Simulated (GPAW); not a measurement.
Records of electronic-structure calculations.

**CaF2 (Fluorite): G0W0 with GPAW, start to end**

Symmetry: Fm-3m, No. 225, cubic system. Conventional cell: a = 5.462 Å, b = 5.462 Å, c = 5.462 Å, α = 90.00°, β = 90.00°, γ = 90.00°. Ca has 8 F at 2.37 Å nearest. Nearest to F lie 4 Ca at 2.37 Å. Farther neighbours and most contacts between anions are not listed.

```yaml
method: DFT, LDA, plane waves, PAW (and 1 further level or step)
program: GPAW 26.7.0
settings_of_one_run: cutoff 600 eV, GPAW PAW setups 1.2.1 data release, 6×6×6 k-mesh, nbands 224
cost: 4 runs, 2.1 min in all on 8 MPI ranks of AMD EPYC 9R45, shared host (the runs of this entry)
notes: The cell and positions come from the Crystallography Open Database and are kept as given unless a step says otherwise. Bands and cutoff are finite, so the gap is not at the basis limit. The miss can reach some tenths of an eV and take either sign; the mesh is an error of its own.
lda_gap: 6.90 eV, indirect
g0w0_gap_on_the_mesh: 10.38 eV
gw_settings: 6×6×6 mesh, 214 bands, screening to 175 eV, Godby-Needs plasmon pole
known_limits: not at the basis limit
```

G0W0 moves the gap on the mesh from 6.90 eV to 10.38 eV (+3.48 eV), with Z of 0.80 and 0.89 at the edges. Only 2 of the mesh's irreducible points were corrected, so a valley elsewhere could overtake.

[Paths, hosts, dates, memory and timing lines, banners, echoed tables and standing remarks are left out of the program output.]

[Logs are printed without paths, hosts, clocks, repeated set-up lines and the standing remarks that a program may print on its own settings, such as how far it seeks lower states.]

[Runs of the session that timed out or met a known fault of the program may be left out.]

[Hosts, paths, dates, database ids (printed as entryN), source tags and the programs' standing remarks are cut or masked in the printed files.]
